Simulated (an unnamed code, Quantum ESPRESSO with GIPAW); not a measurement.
# From 13C NMR to local structure in LiBC4N4

A crystal of composition LiBC4N4 (one database entry, not always the ambient form) has the 13C spectrum and parameters below, calculated by GIPAW (PBE; shifts against TMS, scatter of the reference line 1 ppm; spans on the shift scale).

Simulated spectrum: 13C MAS at 60 kHz, 16.4 T (175.6 MHz), lines broadened by 1.7 ppm; rigid lattice, with dipolar and J couplings left out. Its lines over 1.5 % of the strongest:

```csv
δ (ppm),area
461.8,0.03
120.1,1.00
-221.5,0.03
```

```csv
line,δ_iso (ppm),relative area,span (ppm),skew
A,120.1,1,334.6,1.00
```

Q: What surrounds each C site, and how symmetric is it?

A: skew ±1 point to an axis of order three or more.  The structure behind these values (space group P-43m; other structures could give like values):

```csv
line,surroundings,neighbours,bonds (Å),site symmetry
A,CNB,2,1.16 to 1.58,3m
```

Measured cost of this study's runs, whether or not they are used above (PBE, LiBC4N4, 10 atoms, k-mesh 4×4×4, cutoff 55 Ry), all on 4 MPI ranks of Arm Neoverse V2, shared host:

| program | run | wall time |
| --- | --- | --- |
| Quantum ESPRESSO | SCF | 22 s |
| Quantum ESPRESSO's gipaw.x | NMR shieldings | 3 min |

Each time is that of one step. Some steps read the files of earlier runs, which need not all be listed here.

[Banner, clock, file and message-heading lines were taken out of the pw.x and gipaw.x logs.]

[Logs are printed without paths, hosts, clocks, repeated set-up lines and the standing remarks that a program may print on its own settings, such as how far it seeks lower states.]

[Hosts, paths, dates, database ids (printed as entryN), source tags and the programs' standing remarks are cut or masked in the printed files.]

[This study's Quantum ESPRESSO runs used a patched development version (8.0dev).]
